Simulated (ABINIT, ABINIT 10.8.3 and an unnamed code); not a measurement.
## Do two plane-wave codes agree on NaAsF6 (Fm-3m)?

Wanted: a cross-check of GW on NaAsF6 (Fm-3m) between programs and kinds of potentials.

Program: ABINIT 10.8.3 and the unnamed code. Level of theory: LDA and many-body steps on it, plane waves. Results are calculated unless marked as measured.

## (1) The structure

The structure is cubic, space group Fm-3m (No. 225). Conventional cell: a = 7.966 Å, b = 7.966 Å, c = 7.966 Å, α = 90.00°, β = 90.00°, γ = 90.00°. Nearest to Na lie 6 F at 2.24 Å. As has 6 F at 1.74 Å nearest. Nearest to F lie 1 As at 1.74 Å and 1 Na at 2.24 Å. Farther neighbours and most contacts between anions are not listed.

The cell and positions are those that the Materials Project relaxed with its own functionals (PBE, PBE+U or r2SCAN), kept fixed.

## (2) Empty states on the mesh, 2×2×2 mesh, 260 bands

This step: ABINIT 10.8.3; DFT, LDA, plane waves, norm-conserving pseudopotentials.

The sums over transitions need many empty states on a uniform mesh; this step solves for them.

File run.abi:

```
acell 3*1.0 Angstrom
rprim 
  -0.000000000000 3.983049320000 3.983049320000
  3.983049320000 -0.000000000000 3.983049320000
  3.983049320000 3.983049320000 0.000000000000
ntypat 3
znucl 11 33 9
natom 8
typat 1 2 3 3 3 3 3 3
xred 
  0.500000000000 0.500000000000 0.500000000000
  0.000000000000 0.000000000000 0.000000000000
  0.781629880000 0.781629880000 0.218370120000
  0.218370120000 0.781629880000 0.218370120000
  0.781629880000 0.218370120000 0.218370120000
  0.218370120000 0.218370120000 0.781629880000
  0.781629880000 0.218370120000 0.781629880000
  0.218370120000 0.781629880000 0.781629880000
pp_dirpath "pseudos"
pseudos "Na.upf, As.upf, F.upf"
ecut 38
ngkpt 2 2 2
nshiftk 1
shiftk 0 0 0
kptopt 1
chksymbreak 0
iscf -2
irdden 1
istwfk *1
nband 260
nbdbuf 22
tolwfr 1e-09
nstep 60
prtvol 0
indata_prefix "in"
outdata_prefix "out"
tmpdata_prefix "tmp"
```

Command:

```console
> OMP_NUM_THREADS=1 mpirun -n 4 abinit run.abi > log
```

Numbers of over 12 decimals in the logs are rounded to 6 here.

What it wrote:

```text
.Version 10.8.3 of ABINIT. v10.8.2 released Aug 2026.

 Symmetries : space group Fm -3 m (#225); Bravais cF (face-center cubic)
[... echo of the input left out ...]
== DATASET  1 ==================================================================
-   mpi_nproc: 4, omp_nthreads: 1 (-1 if OMP is not activated)
-    --> not optimal distribution: autoparal keyword recommended in input file <--

--- !DatasetInfo
iteration_state: {dtset: 1, }
dimensions: {natom: 8, nkpt: 3, mband: 260, nsppol: 1, nspinor: 1, nspden: 1, mpw: 9577, }
cutoff_energies: {ecut:  38.0, pawecutdg:  -1.0, }
[...]
2.88871    2.88871    2.89388    2.89388    2.89388    2.90615    2.94875    2.94972
   2.94974    2.94982    2.95434    2.95453    2.97086    2.97101    2.97217    2.97825
   2.97851    2.97995    2.98281    2.98303
 prteigrs : prtvol=0 or 1, do not print more k-points.

== END DATASET(S) ==============================================================
================================================================================

 -outvars: echo values of variables after computation  --------
            nband         260
             nkpt           3
          spgroup         225
 [... the other variables as echoed above ...]

 Calculation completed.
```

Elapsed: 1.9 min, on 4 MPI ranks of Arm Neoverse V2, shared host; peak memory 0.52 GiB; 7.6 min of CPU time.

This step gave:

```yaml
gap: 5.286 eV
k_of_the_valence_top: 0, 0, 0
k_of_the_conduction_bottom: 0, 0, 0
least_direct_gap: 5.286 eV
k_points_computed: 3
lowest_point_of_the_top_converged_band_above_the_valence_top: 80.3345 eV
```

On this mesh the gap is 5.286 eV.

The density comes from a self-consistent run that is not shown.

## (3) Screening, 2×2×2 mesh, 116 bands, screening to 114.3 eV

The RPA dielectric matrix is built and inverted for each q.

This step: RPA screening on LDA, plane waves, norm-conserving pseudopotentials.

Changes to run.abi since step 2:

```diff
@@ -26,10 +26,11 @@
 chksymbreak 0
-iscf -2
-irdden 1
 istwfk *1
-nband 260
-nbdbuf 22
-tolwfr 1e-09
-nstep 60
-prtvol 0
+occopt 1
+irdwfk 1
+optdriver 3
+nband 116
+ecuteps 4.2
+inclvkb 2
+awtr 1
+symchi 1
 indata_prefix "in"
```

What it wrote:

```text
.Version 10.8.3 of ABINIT. v10.8.2 released Aug 2026.

 Symmetries : space group Fm -3 m (#225); Bravais cF (face-center cubic)
[... echo of the input left out ...]
== DATASET  1 ==================================================================
-   mpi_nproc: 4, omp_nthreads: 1 (-1 if OMP is not activated)

--- !DatasetInfo
iteration_state: {dtset: 1, }
dimensions: {natom: 8, nkpt: 3, mband: 116, nsppol: 1, nspinor: 1, nspden: 1, mpw: 9577, }
cutoff_energies: {ecut:  38.0, pawecutdg:  -1.0, }
electrons: {nelect:   6.60000000E+01, charge:   0.00000000E+00, occopt:   1.00000000E+00, tsmear:   1.00000000E-02, }

 SCREENING: Calculation of the susceptibility and dielectric matrices

 Based on a program developped by R.W. Godby, V. Olevano, G. Onida, and L. Reining.
 Incorporated in ABINIT by V. Olevano, G.-M. Rignanese, and M. Torrent.
.Using double precision arithmetic ; gwpc =  8

[... cell and pseudopotentials left out ...]
--------------------------------------------------------------------------------

 ==== K-mesh for the wavefunctions ====
 Number of points in the irreducible wedge :     3
[... list of points left out ...]
 Together with 48 symmetry operations and time-reversal symmetry
 yields     8 points in the full Brillouin Zone.

 ==== Q-mesh for the screening function ====
 Number of points in the irreducible wedge :     3
[... list of points left out ...]
 Together with 48 symmetry operations and time-reversal symmetry
 yields     8 points in the full Brillouin Zone.

 setmesh: FFT mesh size selected  =    40x   40x   40
          total number of points  =        64000

 vcoul_init : cutoff-mode = AUXILIARY_FUNCTION
 q-points for optical limit:   1
     1)      0.000010    0.000020    0.000030

- screening: taking advantage of time-reversal symmetry
- Maximum band index for partially occupied states nbvw = 33
- Remaining bands to be divided among processors   nbcw = 83
- Number of bands treated by each node ~20

 Number of electrons calculated from density =   66.0000; Expected =   66.0000
 average of density, n =  0.077387
 r_s =    1.4557
 omega_plasma =   26.8343 [eV]

 calculating chi0 at frequencies [eV] :
  1    0.000000E+00    0.000000E+00
  2    0.000000E+00    2.683433E+01

--------------------------------------------------------------------------------
  q-point number  1        q = ( 0.000000, 0.000000, 0.000000) [r.l.u.]
--------------------------------------------------------------------------------
[... chi0 elements left out ...]
 For q-point:  0.000010 0.000020 0.000030
  dielectric constant =   1.7338
  dielectric constant without local fields =   1.9147

  Average fulfillment of the sum rule on Im[epsilon] for q-point    1 :     32.28  [%]
[... wings left out ...]
  q-point number  2        q = ( 0.500000, 0.000000, 0.000000) [r.l.u.]
--------------------------------------------------------------------------------
[... chi0 elements left out ...]
  Average fulfillment of the sum rule on Im[epsilon] for q-point    2 :     37.35  [%]

 [... 1 further q-points ...]
```

It took 23 s on 4 MPI ranks; peak memory 1.4 GiB.

Numbers from this step:

- ε∞ with local fields, on this mesh, along the program's q direction: 1.734
- the same without local fields: 1.915
- plasma frequency: 26.83 eV
- plane waves in the screening matrix: 339

Local fields lower ε∞ by 9 %. On a Γ-centred mesh this coarse the value itself is usually too large, while a short band sum pulls it down.

## (4) ABINIT, norm-conserving, Godby-Needs plasmon pole

The self-energy is evaluated for the states that the input lists, and the levels follow from it, in one-shot runs by the linearised quasiparticle equation.

This step: G0W0 on LDA, plane waves, norm-conserving pseudopotentials.

Changes to run.abi since step 3:

```diff
@@ -29,8 +29,15 @@
 irdwfk 1
-optdriver 3
+optdriver 4
 nband 116
+gwcalctyp 0
+ecutsigx 38
+symsigma 1
+nkptgw 1
+kptgw 
+  0.0000000000 0.0000000000 0.0000000000
+bdgw 
+  31 35
 ecuteps 4.2
-inclvkb 2
-awtr 1
-symchi 1
+irdscr 1
+ppmodel 1
 indata_prefix "in"
```

What it wrote:

```text
.Version 10.8.3 of ABINIT. v10.8.2 released Aug 2026.

 Symmetries : space group Fm -3 m (#225); Bravais cF (face-center cubic)
[... echo of the input left out ...]
== DATASET  1 ==================================================================
-   mpi_nproc: 4, omp_nthreads: 1 (-1 if OMP is not activated)

--- !DatasetInfo
iteration_state: {dtset: 1, }
dimensions: {natom: 8, nkpt: 3, mband: 116, nsppol: 1, nspinor: 1, nspden: 1, mpw: 9577, }
cutoff_energies: {ecut:  38.0, pawecutdg:  -1.0, }
electrons: {nelect:   6.60000000E+01, charge:   0.00000000E+00, occopt:   1.00000000E+00, tsmear:   1.00000000E-02, }

 SIGMA: Calculation of the GW corrections

 Based on a program developped by R.W. Godby, V. Olevano, G. Onida, and L. Reining.
 Incorporated in ABINIT by V. Olevano, G.-M. Rignanese, and M. Torrent.
.Using double precision arithmetic ; gwpc =  8

[... cell and pseudopotentials left out ...]
--------------------------------------------------------------------------------

 ==== K-mesh for the wavefunctions ====
 Number of points in the irreducible wedge :     3
[... list of points left out ...]
 Together with 48 symmetry operations and time-reversal symmetry
 yields     8 points in the full Brillouin Zone.

 ==== Q-mesh for screening function ====
 Number of points in the irreducible wedge :     3
[... list of points left out ...]
 Together with 48 symmetry operations and time-reversal symmetry
 yields     8 points in the full Brillouin Zone.

 vcoul_init : cutoff-mode = AUXILIARY_FUNCTION
 q-points for optical limit:   1
     1)      0.000010    0.000020    0.000030
 setmesh: FFT mesh size selected  =    60x   60x   60
          total number of points  =       216000

 Number of electrons calculated from density =   66.0000; Expected =   66.0000
 average of density, n =  0.077387
 r_s =    1.4557
 omega_plasma =   26.8343 [eV]

 === KS Band Gaps ===
  >>>> For spin  1
   Minimum direct gap =   5.2861 [eV], located at k-point      :   0.0000  0.0000  0.0000
   Fundamental gap    =   5.2861 [eV], Top of valence bands at :   0.0000  0.0000  0.0000
                                       Bottom of conduction at :   0.0000  0.0000  0.0000
 SIGMA fundamental parameters:
 PLASMON POLE MODEL  1
 number of plane-waves for SigmaX                 9577
 number of plane-waves for SigmaC and W            339
 number of plane-waves for wavefunctions          9577
 number of bands                                   116
 number of independent spin polarizations            1
 number of spinorial components                      1
 number of k-points in IBZ                           3
 number of q-points in IBZ                           3
 number of symmetry operations                      48
 number of k-points in BZ                            8
 number of q-points in BZ                            8
 number of frequencies for dSigma/dE                 9
 frequency step for dSigma/dE [eV]                0.25
 number of omega for Sigma on real axis              0
 max omega for Sigma on real axis  [eV]           0.00
 zcut for avoiding poles [eV]                     0.10

 EPSILON^-1 parameters (SCR file):
 dimension of the eps^-1 matrix on file            339
 dimension of the eps^-1 matrix used               339
 number of plane-waves for wavefunctions          9577
 number of bands                                   116
 number of q-points in IBZ                           3
 number of frequencies                               2
 number of real frequencies                          1
 number of imag frequencies                          1

 matrix elements of self-energy operator (all in [eV])

 Perturbative Calculation

--- !SelfEnergy_ee
iteration_state: {dtset: 1, }
kpoint     : [   0.000,    0.000,    0.000, ]
spin       : 1
KS_gap     :    5.286
QP_gap     :   10.539
Delta_QP_KS:    5.253
data: !SigmaeeData |
     Band     E0 <VxcDFT>   SigX SigC(E0)      Z dSigC/dE  Sig(E)    E-E0       E
       31  -3.964 -23.072 -30.801   5.042   0.826  -0.210 -25.291  -2.219  -6.184
       32  -3.964 -23.072 -30.801   5.042   0.826  -0.210 -25.291  -2.219  -6.184
       33  -3.964 -23.072 -30.801   5.042   0.826  -0.210 -25.291  -2.219  -6.184
       34   1.322 -18.169 -13.133  -1.595   0.881  -0.134 -15.135   3.033   4.355
       35   5.312  -9.938  -5.419  -1.938   0.909  -0.100  -7.593   2.345   7.657

== END DATASET(S) ==============================================================
================================================================================

 -outvars: echo values of variables after computation  --------
           etotal      0.0000000000E+00
            nband         116
             nkpt           3
          spgroup         225
 [... the other variables as echoed above ...]

 Calculation completed.
```

The job ended after 5.4 s (4 MPI ranks; peak memory 1.3 GiB).

Numbers from this step:

```yaml
g0w0_gap_on_the_points_computed: 10.54 eV
starting_gap_on_the_mesh: 5.286 eV
k_of_the_valence_top: 0, 0, 0
k_of_the_conduction_bottom: 0, 0, 0
z_at_the_valence_top: 0.826
z_at_the_conduction_bottom: 0.881
least_direct_g0w0_gap_on_the_computed_points: 10.54 eV
```

The gap on the mesh goes from 5.29 eV to 10.54 eV, a correction of +5.25 eV.

## (5) Screening, 2×2×2 mesh, 116 bands, screening to 114.3 eV

This step: RPA screening on LDA, plane waves, norm-conserving pseudopotentials.

Changes to run.abi since step 4:

```diff
@@ -29,15 +29,14 @@
 irdwfk 1
-optdriver 4
+optdriver 3
 nband 116
-gwcalctyp 0
-ecutsigx 38
-symsigma 1
-nkptgw 1
-kptgw 
-  0.0000000000 0.0000000000 0.0000000000
-bdgw 
-  31 35
 ecuteps 4.2
-irdscr 1
-ppmodel 1
+inclvkb 2
+awtr 1
+symchi 1
+gwcalctyp 2
+nfreqre 16
+freqremax 40 eV
+nfreqim 8
+spmeth 1
+nomegasf 120
 indata_prefix "in"
```

What it wrote:

```text
.Version 10.8.3 of ABINIT. v10.8.2 released Aug 2026.

 Symmetries : space group Fm -3 m (#225); Bravais cF (face-center cubic)
[... echo of the input left out ...]
== DATASET  1 ==================================================================
-   mpi_nproc: 4, omp_nthreads: 1 (-1 if OMP is not activated)

--- !DatasetInfo
iteration_state: {dtset: 1, }
dimensions: {natom: 8, nkpt: 3, mband: 116, nsppol: 1, nspinor: 1, nspden: 1, mpw: 9577, }
cutoff_energies: {ecut:  38.0, pawecutdg:  -1.0, }
electrons: {nelect:   6.60000000E+01, charge:   0.00000000E+00, occopt:   1.00000000E+00, tsmear:   1.00000000E-02, }

 SCREENING: Calculation of the susceptibility and dielectric matrices

 Based on a program developped by R.W. Godby, V. Olevano, G. Onida, and L. Reining.
 Incorporated in ABINIT by V. Olevano, G.-M. Rignanese, and M. Torrent.
.Using double precision arithmetic ; gwpc =  8

[... cell and pseudopotentials left out ...]
--------------------------------------------------------------------------------

 ==== K-mesh for the wavefunctions ====
 Number of points in the irreducible wedge :     3
[... list of points left out ...]
 Together with 48 symmetry operations and time-reversal symmetry
 yields     8 points in the full Brillouin Zone.

 ==== Q-mesh for the screening function ====
 Number of points in the irreducible wedge :     3
[... list of points left out ...]
 Together with 48 symmetry operations and time-reversal symmetry
 yields     8 points in the full Brillouin Zone.

 setmesh: FFT mesh size selected  =    40x   40x   40
          total number of points  =        64000

 vcoul_init : cutoff-mode = AUXILIARY_FUNCTION
 q-points for optical limit:   1
     1)      0.000010    0.000020    0.000030

- screening: taking advantage of time-reversal symmetry
- Maximum band index for partially occupied states nbvw = 33
- Remaining bands to be divided among processors   nbcw = 83
- Number of bands treated by each node ~20

 Number of electrons calculated from density =   66.0000; Expected =   66.0000
 average of density, n =  0.077387
 r_s =    1.4557
 omega_plasma =   26.8343 [eV]

 calculating chi0 at frequencies [eV] :
  1    0.000000E+00    0.000000E+00
  2    2.666667E+00    0.000000E+00
  3    5.333333E+00    0.000000E+00
[...]
23    0.000000E+00    6.834237E+01
 24    0.000000E+00    9.622679E+01

--------------------------------------------------------------------------------
  q-point number  1        q = ( 0.000000, 0.000000, 0.000000) [r.l.u.]
--------------------------------------------------------------------------------
[... chi0 elements left out ...]
  [... further frequencies ...]

 No. of calculated frequencies >  15, stop printing
 For q-point:  0.000010 0.000020 0.000030
  dielectric constant =   1.7346
  dielectric constant without local fields =   1.9159

  Average fulfillment of the sum rule on Im[epsilon] for q-point    1 :     32.28  [%]
[... wings left out ...]
  q-point number  2        q = ( 0.500000, 0.000000, 0.000000) [r.l.u.]
--------------------------------------------------------------------------------
[... chi0 elements left out ...]
  [... further frequencies ...]

 No. of calculated frequencies >  15, stop printing
  Average fulfillment of the sum rule on Im[epsilon] for q-point    2 :     37.35  [%]

 [... 1 further q-points ...]
```

The job ended after 29 s (4 MPI ranks; peak memory 2.2 GiB).

Numbers from this step:

```
ε∞ with local fields, on this mesh, along the program's q direction : 1.735
the same without local fields                                       : 1.916
plasma frequency                                                    : 26.83 eV
plane waves in the screening matrix                                 : 339
```

(Continued in part 2 of 2.)

[Paths, hosts, dates, memory and timing lines, banners, echoed tables and standing remarks are left out of the program output.]

[Logs are printed without paths, hosts, clocks, repeated set-up lines and the standing remarks that a program may print on its own settings, such as how far it seeks lower states.]

[Runs of the session that timed out or met a known fault of the program may be left out.]

[Hosts, paths, dates, database ids (printed as entryN), source tags and the programs' standing remarks are cut or masked in the printed files.]

[G0W0 gaps are taken among the corrected bands and points alone; a level outside them can change the order at an edge.]

[Where the unnamed code stands beside ABINIT at settings called matched, ABINIT's density can come from a denser mesh and the files from another edition; pairs whose starting gaps differed by over 0.03 eV were left out, so agreement reads better than it is.]
